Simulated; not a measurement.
## BaAl4 with Si on a Al site: unfolded bands

How much of the parent's band structure survives the defect in BaAl4 with Si on a Al site? Spin–orbit coupling is left out of the bands throughout.

Method: DFT, PBE, plane-wave PAW, default files, scalar-relativistic.

## Step 1: The host crystal

The structure is tetragonal, space group I4/mmm (No. 139). The conventional cell has a = 4.563 Å, b = 4.563 Å, c = 11.355 Å, α = 90.00°, β = 90.00°, γ = 90.00°. Nearest to Ba lie 16 Al at 3.50 to 3.64 Å. Al has 5 Al at 2.72 Å and 4 Ba at 3.50 Å nearest. Nearest to Al lie 8 Al at 2.72 to 3.23 Å and 4 Ba at 3.64 Å. Farther neighbours are not listed.

## Step 2: The host crystal

The perfect host is the reference for the supercell.

File input.yaml:

```yaml
crystal:
  lattice:
    - [-2.2816441538, 2.2816441538, 5.6775412983]
    - [2.2816441538, -2.2816441538, 5.6775412983]
    - [2.2816441538, 2.2816441538, -5.6775412983]
  atoms:
    - { symbol: Ba, position: [0.0, 0.0, 0.0] }
    - { symbol: Al, position: [0.61993988, 0.61993988, 0.0] }
    - { symbol: Al, position: [0.38006012, 0.38006012, 0.0] }
    - { symbol: Al, position: [0.75, 0.25, 0.5] }
    - { symbol: Al, position: [0.25, 0.75, 0.5] }
kpoints:
  mp_grid: { grid: [8, 8, 8] }
scf:
  occupations: { method: fermi_dirac, width: 0.05 }
  n_extra_bands: 4
hamiltonian:
  xc: pbe
  pseudopotentials: { kind: paw }
output:
  forces: true
  stress: true
```

The run is started by

```
> dft run input.yaml --threads 4 --pin off --max-ram 12288MiB --backend cpu --events-out ev --progress --plain --runs-dir out
```

Numbers of over 12 decimals in the logs are rounded to 6 here.

Log:

```text
basis.fft_grid_basis auto: the FFT boxes are laid along the combinations [[1, 0, 1], [0, 1, 1], [0, 0, 1]] of the cell's own vectors, 4.563, 4.563 and 6.530 Å long. The dense box has 32×32×45 points. Along the cell's own vectors, as sized, it would have 45×45×45, 1.98 times as many. Of the 16 symmetry operations that the crystal satisfies within crystal.symmetry.tolerance (time reversal apart; of a slab, those that k [...]
scf.n_extra_bands = 4 over 11 filled bands (N_el = 22.0): the run solves 15 bands
Engine: dft, x86_64-unknown-linux-gnu
Pseudopotentials: kind: paw
Pseudopotential: Ba, paw, valence charge 10, recommended cutoff 420 eV (normal), Ba.paw
Pseudopotential: Al, paw, valence charge 3, recommended cutoff 420 eV (normal), Al.paw
Functional definition: PBE
  parameter kappa = 0.804
  parameter beta = 0.066725
  exchange = pbe_x(kappa = kappa, mu = beta*pi^2/3)
  correlation = pbe_c(beta = beta)
Crystal: 5 atoms, lattice volume = 118.227 Å³
Basis set: ecut = 420 eV, 2339 PW (Γ), FFT grids on a1+a3, a2+a3, a3, exchange–correlation on 64×64×90 points (8 copies of the dense FFT grid, shifted against one another)
Bands: 15, of which v1, the nominal top of the filled ones, is band 11 counted from 1 (10 counted from 0)
Symmetry: 16 space group operations
Space group: I4/mmm (ITA 139), of the structure as read, at distance tolerance 4.9e-5 Å
k-points: 59 of 512
Non-local potential: Ba, projectors of the file, l = 0: 3, l = 1: 2, l = 2: 2, l = 3: 2
Non-local potential: Al, projectors of the file, l = 0: 2, l = 1: 2, l = 2: 1
PAW form: soft (Blöchl's): semilocal exchange-correlation on the pseudo side does not see the compensation charge
PAW one-centre angular grid: Ba, 194 points (default); XC on 64 Gauss nodes
PAW one-centre angular grid: Al, 110 points (default); XC on 64 Gauss nodes
Initial density: superposition of atomic densities (neutral atoms: chi_scale 0, normalization atom), corrected by the library's trained network
Initial wavefunctions: pseudopotential atomic-orbital guess
Functional: x = pbe(κ = 0.804, μ = 0.219515), c = pbe(β = 0.066725)
SCF iter   1: F=—  HF=-8100.797751 eV  |F-HF|=—  |Δ(HF+E_count)|=         —  Δρ=1.09e-3  dr2=2.50e-3  ethr=1.77e-3  ⟨swp⟩=8.0  Hψ=6478  notcnv=0
preconditioner: auto → Kerker (q_TF=auto, 2.061 Å⁻¹)  [metal: Δε(μ)=0.010 eV  Ē_g=7.985 eV  σ=0.050 eV  W_gap=0.05  n_scr=14 (ndim 8)  ℏωp=15.3 eV  f_vac=0.000  D(μ)=1.89/eV (n_scr^D=10)]
SCF iter   2: F=—  HF=-8100.797290 eV  |F-HF|=—  |Δ(HF+E_count)|=   4.61e-4  Δρ=6.73e-4  dr2=9.28e-4  ethr=1.14e-5  ⟨swp⟩=2.1  Hψ=1811  notcnv=0
SCF iter   3: F=—  HF=-8100.797136 eV  |F-HF|=—  |Δ(HF+E_count)|=   1.54e-4  Δρ=1.50e-4  dr2=4.82e-5  ethr=4.22e-6  ⟨swp⟩=2.7  Hψ=1307  notcnv=0
SCF iter   4: F=—  HF=-8100.797107 eV  |F-HF|=—  |Δ(HF+E_count)|=   2.86e-5  Δρ=6.10e-5  dr2=5.79e-6  ethr=2.19e-7  ⟨swp⟩=2.6  Hψ=1324  notcnv=0
SCF iter   5: F=—  HF=-8100.797108 eV  |F-HF|=—  |Δ(HF+E_count)|=   1.22e-7  Δρ=9.57e-6  dr2=2.08e-7  ethr=2.63e-8  ⟨swp⟩=2.9  Hψ=1486  notcnv=0
SCF iter   6: F=-8100.797108 eV  HF=-8100.797108 eV  |F-HF|=1.91e-9  |Δ(HF+E_count)|=   2.03e-9  Δρ=2.73e-6  dr2=9.20e-9  ethr=4.55e-10  ⟨swp⟩=4.1  Hψ=3085  notcnv=0
SCF 1 converged in 6 iterations: F = -8100.797108 eV  dr2 = 9.20e-9
  greatest PAW one-centre occupation: 0.955 electrons in one spin orbital (limit 2), on the Ba atom at site 0 (counted from 0), in its partial waves of l = 0
SCF converged after 6 iterations
Free energy (F): -8100.797108 eV
Harris-Foulkes:  -8100.797108 eV  (|F-HF|=1.91e-9)
Internal energy: -8100.782494 eV  (E = F + TS)
E sigma→0 (E₀):  -8100.789801 eV
Entropy (-TS):   -0.014613 eV (-2.923 meV/atom)
Fermi energy:    7.272909 eV
--- Per-component energies (eV) ---
  E_band       = -22.064372
  E_kinetic    = 255.601369
  E_local      = -297.916935  (includes V_loc(G=0)·N_el)
  E_nonlocal   = 99.532916
  E_hartree    = 110.085213
  E_xc         = -324.829578
  E_vxc        = -248.657247  (∫ρ·V_xc dr)
  E_paw        = -7095.627223  (= ΣΔE_a)
  E_vpaw       = -50.794310  (= ΣTr[D̂ρ^β])
  E_aug_tail   = -0.000010  (compensation charges beyond the density's cutoff)
  E_ewald      = -847.628246
  E_smearing   = -0.014613  (= −TS)
  E_closure    = -0.000000  (closes the sum)
  Σ components = -8100.797108   (vs F -8100.797108, Δ=0.00e0)
--- Forces (eV/Å), atoms counted from 1 ---
  atom   1  Ba    -0.00000000     0.00000000     0.00000000
  atom   2  Al     0.00000000    -0.00000000    -0.12684330
  atom   3  Al     0.00000000    -0.00000000     0.12684330
  atom   4  Al     0.00000000     0.00000000     0.00000000
  atom   5  Al    -0.00000000     0.00000000     0.00000000
  max |Σ_I F_I| component: 2.43e-17 eV/Å
--- Stress (GPa, compression-positive) ---
        0.142494       0.000000      -0.000000
        0.000000       0.142494      -0.000000
        0.000000       0.000000      -0.123441
  P = ⅓ Tr σ = 0.0538 GPa (0.538 kbar)
```

The job ended after 2.5 s (4 threads of Intel Xeon Platinum 8559C (Emerald Rapids), shared host; peak memory 0.67 GiB).

Numbers from this step:

| Quantity | Value |
| --- | --- |
| free energy | -8100.7971 eV |
| energy at zero smearing | -8100.7898 eV |
| smearing term TS | 0.01461 eV |
| Fermi energy | 7.273 eV |
| symmetry operations | 16 |
| pressure | 0.05385 GPa |

Forces of up to 0.13 eV/Å remain, so this geometry is not at rest at this level.

## Step 3: Relaxing the atoms

System of this step: Ba4Al15Si. The cell holds 20 atoms: 4 Ba, 15 Al and 1 Si. Cell: a = 6.453 Å, b = 9.181 Å, c = 9.181 Å, α = 90.7°, β = 69.4°, γ = 110.6°. It derives from BaAl4. How the cell was made: dopant; site: Al; dopant: Si. Nearest the centre at fractional (0.000, 0.375, 0.875): Si19 at 0.00 Å, Al5 at 2.72 Å, Al11 at 2.72 Å, Al12 at 2.72 Å, Al6 at 2.72 Å, Al14 at 3.23 Å, Al15 at 3.23 Å, Al16 at 3.23 Å.

Atoms near a foreign or missing neighbour move off the ideal sites, so they are relaxed first.

File input.yaml:

```yaml
crystal:
  lattice:
    - [4.5632883076, -4.5632883076, 0.0]
    - [-6.8449324614, -2.2816441538, 5.6775412983]
    - [-2.2816441538, -6.8449324614, -5.6775412983]
  atoms:
    - { symbol: Ba, position: [0.5, 0.75, 0.75] }
    - { symbol: Ba, position: [0.0, 0.5, 0.5] }
    - { symbol: Ba, position: [0.5, 0.25, 0.25] }
    - { symbol: Ba, position: [0.0, 0.0, 0.0] }
    - { symbol: Al, position: [0.11993988, 0.36993988, 0.13006012] }
    - { symbol: Al, position: [0.61993988, 0.11993988, 0.88006012] }
    - { symbol: Al, position: [0.11993988, 0.86993988, 0.63006012] }
    - { symbol: Al, position: [0.61993988, 0.61993988, 0.38006012] }
    - { symbol: Al, position: [0.88006012, 0.13006012, 0.36993988] }
    - { symbol: Al, position: [0.38006012, 0.88006012, 0.11993988] }
    - { symbol: Al, position: [0.88006012, 0.63006012, 0.86993988] }
    - { symbol: Al, position: [0.38006012, 0.38006012, 0.61993988] }
    - { symbol: Al, position: [0.5, 0.875, 0.375] }
    - { symbol: Al, position: [0.0, 0.625, 0.125] }
    - { symbol: Al, position: [0.5, 0.375, 0.875] }
    - { symbol: Al, position: [0.0, 0.125, 0.625] }
    - { symbol: Al, position: [0.0, 0.875, 0.375] }
    - { symbol: Al, position: [0.5, 0.625, 0.125] }
    - { symbol: Si, position: [0.0, 0.375, 0.875] }
    - { symbol: Al, position: [0.5, 0.125, 0.625] }
kpoints:
  mp_grid: { grid: [6, 6, 6] }
scf:
  occupations: { method: fermi_dirac, width: 0.05 }
  n_extra_bands: 22
hamiltonian:
  xc: pbe
  pseudopotentials: { kind: paw }
output:
  forces: true
relax:
  f_tol: 0.04
  max_steps: 40
```

Log:

```text
[...]
Crystal: 20 atoms, lattice volume = 472.907 Å³
Basis set: ecut = 420 eV, 9265 PW (Γ), exchange–correlation on 90×128×128 points (8 copies of the dense FFT grid, shifted against one another)
Bands: 67, of which v1, the nominal top of the filled ones, is band 45 counted from 1 (44 counted from 0)
Symmetry: 4 space group operations
[...]
k-points: 46 of 216 (time reversal used)
[...]
SCF iter   1: F=—  HF=-32501.240622 eV  |F-HF|=—  |Δ(HF+E_count)|=         —  Δρ=1.54e-3  dr2=3.61e-2  ethr=1.77e-3  ⟨swp⟩=10.7  Hψ=18363  notcnv=0  defer=115
[...]
SCF iter   6: F=-32501.232244 eV  HF=-32501.232244 eV  |F-HF|=9.31e-9  |Δ(HF+E_count)|=   7.93e-8  Δρ=1.95e-6  dr2=3.89e-8  ethr=8.64e-10  ⟨swp⟩=1.7  Hψ=8042  notcnv=0
SCF 1 converged in 6 iterations: F = -32501.232244 eV  dr2 = 3.89e-8
[...]
relax step   1: F+E_penalty+E_count = -32501.23224435 eV  Δ(F+E_penalty+E_count) = +0.000e0 eV  max|allowed force component| = 1.619e-1 eV/Å  Δτ_max = 0.0000 Å  (6 SCF iters, dr2 threshold 4.00e-5 eV, accepted)
[...]
iter 1 solved again at ethr=7.93e-5 eV; its pass at ethr=3.10e-3 eV (dr2=7.06e-2 eV) is discarded
[...]
SCF iter   5: F=-32501.294681 eV  HF=-32501.294682 eV  |F-HF|=2.88e-7  |Δ(HF+E_count)|=   8.98e-7  Δρ=6.68e-6  dr2=6.22e-7  ethr=1.84e-9  ⟨swp⟩=4.0  Hψ=9315  notcnv=0
SCF 2 converged in 5 iterations: F = -32501.294681 eV  dr2 = 6.22e-7
[...]
relax step   2: F+E_penalty+E_count = -32501.29468135 eV  Δ(F+E_penalty+E_count) = -6.244e-2 eV  max|allowed force component| = 5.431e-2 eV/Å  Δτ_max = 0.0858 Å  (5 SCF iters, dr2 threshold 1.64e-6 eV, accepted)
SCF iter   1: F=—  HF=-32501.307696 eV  |F-HF|=—  |Δ(HF+E_count)|=         —  Δρ=1.20e-3  dr2=3.17e-2  ethr=2.19e-4  ⟨swp⟩=4.9  Hψ=7619  notcnv=0  defer=419
[...]
SCF iter   6: F=-32501.302692 eV  HF=-32501.302692 eV  |F-HF|=9.79e-10  |Δ(HF+E_count)|=   3.83e-9  Δρ=1.28e-6  dr2=1.04e-8  ethr=1.12e-10  ⟨swp⟩=4.0  Hψ=9456  notcnv=0
SCF 3 converged in 6 iterations: F = -32501.302692 eV  dr2 = 1.04e-8
relax step   3: F+E_penalty+E_count = -32501.30269217 eV  Δ(F+E_penalty+E_count) = -8.011e-3 eV  max|allowed force component| = 2.737e-2 eV/Å  Δτ_max = 0.0526 Å  (6 SCF iters, accepted)
SCF converged after 6 iterations
Free energy (F): -32501.302692 eV
[...]
Internal energy: -32501.252006 eV  (E = F + TS)
E sigma→0 (E₀):  -32501.277349 eV
Entropy (-TS):   -0.050686 eV (-2.534 meV/atom)
Fermi energy:    7.396889 eV
[...]
--- Forces (eV/Å), atoms counted from 1 ---
  atom   1  Ba     0.02737279     0.00736939    -0.00197061
  atom   2  Ba    -0.02737279    -0.00736939    -0.00197061
  atom   3  Ba     0.00736939     0.02737279     0.00197061
  atom   4  Ba    -0.00736939    -0.02737279     0.00197061
  atom   5  Al     0.01288765    -0.01169087    -0.00132602
  atom   6  Al    -0.01288765     0.01169087    -0.00132602
  atom   7  Al    -0.00314675     0.01140430    -0.00334308
  atom   8  Al     0.00314675    -0.01140430    -0.00334308
  atom   9  Al     0.01140430    -0.00314675     0.00334308
  atom  10  Al    -0.01140430     0.00314675     0.00334308
  atom  11  Al    -0.01169087     0.01288765     0.00132602
  atom  12  Al     0.01169087    -0.01288765     0.00132602
  atom  13  Al    -0.00000000     0.00000000     0.00000000
  atom  14  Al    -0.00217519    -0.00217519     0.00000000
  atom  15  Al    -0.00000000    -0.00000000     0.00000000
  atom  16  Al     0.00217519     0.00217519    -0.00000000
  atom  17  Al     0.00000000     0.00000000    -0.00000000
  atom  18  Al    -0.00277754    -0.00277754    -0.00000000
  atom  19  Si     0.00000000    -0.00000000    -0.00000000
  atom  20  Al     0.00277754     0.00277754    -0.00000000
  max |Σ_I F_I| component: 3.21e-17 eV/Å
--- Relaxed structure (3 steps of the walk, 3 accepted, 0 SCFs on fresh bases) ---
  F+E_penalty+E_count = -32501.30269217 eV   max|allowed force component| = 2.737e-2 eV/Å
  atoms:
    - { symbol: Ba, position: [0.498366, 0.745880, 0.755981] }
    - { symbol: Ba, position: [-0.0084668, 0.494019, 0.504120] }
    - { symbol: Ba, position: [0.501634, 0.255981, 0.245880] }
    - { symbol: Ba, position: [0.0084668, 0.00412032, -0.00598091] }
    - { symbol: Al, position: [0.118164, 0.377421, 0.124065] }
    - { symbol: Al, position: [0.635193, 0.125935, 0.872579] }
    - { symbol: Al, position: [0.119769, 0.861413, 0.632242] }
    - { symbol: Al, position: [0.609403, 0.617758, 0.388587] }
    - { symbol: Al, position: [0.880231, 0.132242, 0.361413] }
    - { symbol: Al, position: [0.390597, 0.888587, 0.117758] }
    - { symbol: Al, position: [0.881836, 0.624065, 0.877421] }
    - { symbol: Al, position: [0.364807, 0.372579, 0.625935] }
    - { symbol: Al, position: [0.500000, 0.875, 0.375] }
    - { symbol: Al, position: [0.0, 0.635718, 0.135718] }
    - { symbol: Al, position: [0.5, 0.375, 0.875] }
    - { symbol: Al, position: [1.1102230246251565e-16, 0.114282, 0.614282] }
    - { symbol: Al, position: [0.0, 0.875, 0.375] }
    - { symbol: Al, position: [0.5, 0.630128, 0.130128] }
    - { symbol: Si, position: [0.0, 0.375, 0.875] }
    - { symbol: Al, position: [0.500000, 0.119872, 0.619872] }
```

Wall time 44 s (4 threads); peak memory 1.9 GiB; 2.9 min of CPU time.

This run has no spin polarisation although its electron count is odd.

The steps of the relaxation:

| step | energy less that of the first step (eV) | largest force component (eV/Å) |
| --- | --- | --- |
| 1 | 0.0000 | 0.1619 |
| 2 | -0.0624 | 0.0543 |
| 3 | -0.0704 | 0.0274 |

Forces are held to the 4 operations that the run works with; a distortion that breaks them can't arise in this run.

The atoms that moved most (Å):

| atom | dx | dy | dz | length |
| --- | --- | --- | --- | --- |
| Al14 | -0.098 | -0.098 | 0.000 | 0.138 |
| Al16 | 0.098 | 0.098 | 0.000 | 0.138 |
| Al5 | -0.046 | 0.032 | 0.077 | 0.095 |
| Al11 | 0.032 | -0.046 | -0.077 | 0.095 |
| Al12 | -0.032 | 0.046 | -0.077 | 0.095 |
| Al6 | 0.046 | -0.032 | 0.077 | 0.095 |
| Al8 | -0.053 | -0.005 | -0.061 | 0.081 |
| Al7 | 0.053 | 0.005 | -0.061 | 0.081 |

Numbers from this step:

| Quantity | Value |
| --- | --- |
| free energy | -32501.3027 eV |
| energy at zero smearing | -32501.2773 eV |
| smearing term TS | 0.05069 eV |
| Fermi energy | 7.397 eV |
| symmetry operations | 4 |

The relaxation ends 3.5 meV an atom lower, with a largest force component of 0.027 eV/Å.

## Step 4: Effective bands

The supercell folds the bands of 4 small cells together. Projecting each state on the small cell's wave vectors undoes that and gives the initial-state part of what angle-resolved photoemission maps, without matrix elements.

File input.yaml:

```yaml
crystal:
  lattice:
    - [4.5632883076, -4.5632883076, 0.0]
    - [-6.8449324614, -2.2816441538, 5.6775412983]
    - [-2.2816441538, -6.8449324614, -5.6775412983]
  atoms:
    - { symbol: Ba, position: [0.4983655699, 0.7458796786, 0.755980912] }
    - { symbol: Ba, position: [-0.0084668034, 0.494019088, 0.5041203214] }
    - { symbol: Ba, position: [0.5016344301, 0.255980912, 0.2458796786] }
    - { symbol: Ba, position: [0.0084668034, 0.0041203214, -0.005980912] }
    - { symbol: Al, position: [0.118163846, 0.3774209002, 0.1240645384] }
    - { symbol: Al, position: [0.6351925158, 0.1259354616, 0.8725790998] }
    - { symbol: Al, position: [0.1197690186, 0.8614131598, 0.6322416143] }
    - { symbol: Al, position: [0.6094025269, 0.6177583857, 0.3885868402] }
    - { symbol: Al, position: [0.8802309814, 0.1322416143, 0.3614131598] }
    - { symbol: Al, position: [0.3905974731, 0.8885868402, 0.1177583857] }
    - { symbol: Al, position: [0.881836154, 0.6240645384, 0.8774209002] }
    - { symbol: Al, position: [0.3648074842, 0.3725790998, 0.6259354616] }
    - { symbol: Al, position: [0.5, 0.875, 0.375] }
    - { symbol: Al, position: [0.0, 0.6357180546, 0.1357180546] }
    - { symbol: Al, position: [0.5, 0.375, 0.875] }
    - { symbol: Al, position: [0.0, 0.1142819454, 0.6142819454] }
    - { symbol: Al, position: [0.0, 0.875, 0.375] }
    - { symbol: Al, position: [0.5, 0.6301282951, 0.1301282951] }
    - { symbol: Si, position: [0.0, 0.375, 0.875] }
    - { symbol: Al, position: [0.5, 0.1198717049, 0.6198717049] }
kpoints:
  mp_grid: { grid: [6, 6, 6] }
scf:
  occupations: { method: fermi_dirac, width: 0.05 }
  n_extra_bands: 24
hamiltonian:
  xc: pbe
  pseudopotentials: { kind: paw }
output:
  forces: true
  stress: true
  dos:
    projected:
      site_lists:
        Ba: [0, 1, 2, 3]
        Al: [4, 5, 6, 7, 8, 9, 10, 11, 12, 13, 14, 15, 16, 17, 19]
        Si: [18]
    de: 0.05
    e_range: [-30, 12]
    method: { smearing: { sigma: 0.1, scheme: gaussian } }
  eigenstates:
    kpoints:
      - [0.0, 0.0, 0.0]
      - [0.0, -0.08333333, -0.08333333]
      - [0.0, -0.16666667, -0.16666667]
      - [0.0, -0.25, -0.25]
      - [0.0, -0.33333333, -0.33333333]
      - [0.0, -0.41666667, -0.41666667]
      # [... 33 more points ...]
      - [0.349375, -0.0240625, 0.3253125]
      - [0.41925, -0.128875, 0.290375]
    e_range: [-9.0, 4.0]
    unfold: { supercell_matrix: [[-1, 1, 0], [0, -1, -2], [-2, -1, -2]] }
```

Log:

```text
[...]
Crystal: 20 atoms, lattice volume = 472.907 Å³
Basis set: ecut = 420 eV, 9265 PW (Γ), exchange–correlation on 90×128×128 points (8 copies of the dense FFT grid, shifted against one another)
Bands: 69, of which v1, the nominal top of the filled ones, is band 45 counted from 1 (44 counted from 0)
Symmetry: 4 space group operations
[...]
k-points: 46 of 216 (time reversal used)
[...]
SCF iter   1: F=—  HF=-32501.311460 eV  |F-HF|=—  |Δ(HF+E_count)|=         —  Δρ=1.54e-3  dr2=3.61e-2  ethr=1.77e-3  ⟨swp⟩=10.7  Hψ=18804  notcnv=0  defer=176
[...]
SCF iter   6: F=-32501.302692 eV  HF=-32501.302692 eV  |F-HF|=8.41e-9  |Δ(HF+E_count)|=   8.39e-8  Δρ=2.03e-6  dr2=4.06e-8  ethr=1.12e-10  ⟨swp⟩=14.3  Hψ=18535  notcnv=0
SCF 1 converged in 6 iterations: F = -32501.302692 eV  dr2 = 4.06e-8
[...]
NSCF: frozen V_eff on 41 k-points
SCF converged after 6 iterations
Free energy (F): -32501.302692 eV
[...]
Internal energy: -32501.252006 eV  (E = F + TS)
E sigma→0 (E₀):  -32501.277349 eV
Entropy (-TS):   -0.050686 eV (-2.534 meV/atom)
Fermi energy:    7.396895 eV
[...]
--- Forces (eV/Å), atoms counted from 1 ---
  atom   1  Ba     0.02736037     0.00728913    -0.00193022
  atom   2  Ba    -0.02736037    -0.00728913    -0.00193022
  atom   3  Ba     0.00728913     0.02736037     0.00193022
  atom   4  Ba    -0.00728913    -0.02736037     0.00193022
  atom   5  Al     0.01288169    -0.01171409    -0.00133209
  atom   6  Al    -0.01288169     0.01171409    -0.00133209
  atom   7  Al    -0.00315821     0.01140246    -0.00334425
  atom   8  Al     0.00315821    -0.01140246    -0.00334425
  atom   9  Al     0.01140246    -0.00315821     0.00334425
  atom  10  Al    -0.01140246     0.00315821     0.00334425
  atom  11  Al    -0.01171409     0.01288169     0.00133209
  atom  12  Al     0.01171409    -0.01288169     0.00133209
  atom  13  Al    -0.00000000     0.00000000     0.00000000
  atom  14  Al    -0.00217705    -0.00217705     0.00000000
  atom  15  Al    -0.00000000    -0.00000000     0.00000000
  atom  16  Al     0.00217705     0.00217705    -0.00000000
  atom  17  Al     0.00000000     0.00000000    -0.00000000
  atom  18  Al    -0.00277867    -0.00277867    -0.00000000
  atom  19  Si     0.00000000    -0.00000000    -0.00000000
  atom  20  Al     0.00277867     0.00277867    -0.00000000
  max |Σ_I F_I| component: 3.60e-17 eV/Å
--- Stress (GPa, compression-positive) ---
        0.025595       0.135509       0.000000
        0.135509       0.025595      -0.000000
        0.000000      -0.000000      -1.344428
  P = ⅓ Tr σ = -0.4311 GPa (-4.311 kbar)
--- Band table (eV; the first three rows and the last of 46) ---
  k-point 0: bands = [... 41 lower, 6.3305, 6.3460, 6.8413, 7.7518, 7.8870, 7.9952, 8.0306, 8.2428, ... 20 higher]
  k-point 1: bands = [... 41 lower, 6.4484, 6.7950, 6.9215, 7.7461, 7.8445, 7.9017, 7.9932, 8.0271, ... 20 higher]
  k-point 2: bands = [... 41 lower, 6.5641, 6.9528, 7.2054, 7.4447, 7.5800, 7.8466, 7.9162, 8.1496, ... 20 higher]
  k-point 45: bands = [... 41 lower, 6.3577, 6.5762, 6.6322, 7.4218, 7.6216, 7.8239, 7.8503, 7.9643, ... 20 higher]
```

Run time: 48 s. Hardware: 4 threads; peak memory 2.3 GiB.

This step gave:

* pressure: -0.4311 GPa
* zero of energy: Fermi level
* share of occupied states in no projected shell: 0.0188 of the occupied states in the window
* DOS at the Fermi level: 6.147 states/eV/cell

(Continued in part 2 of 3.)

[Logs are printed without paths, hosts, clocks, repeated set-up lines and the standing remarks that a program may print on its own settings, such as how far it seeks lower states.]

[Hosts, paths, dates, database ids (printed as entryN), source tags and the programs' standing remarks are cut or masked in the printed files.]

[Maps of the electrostatic potential energy from the program leave out the sawtooth potential of an applied field or a dipole correction, so their vacuum need not be flat; work functions include it.]
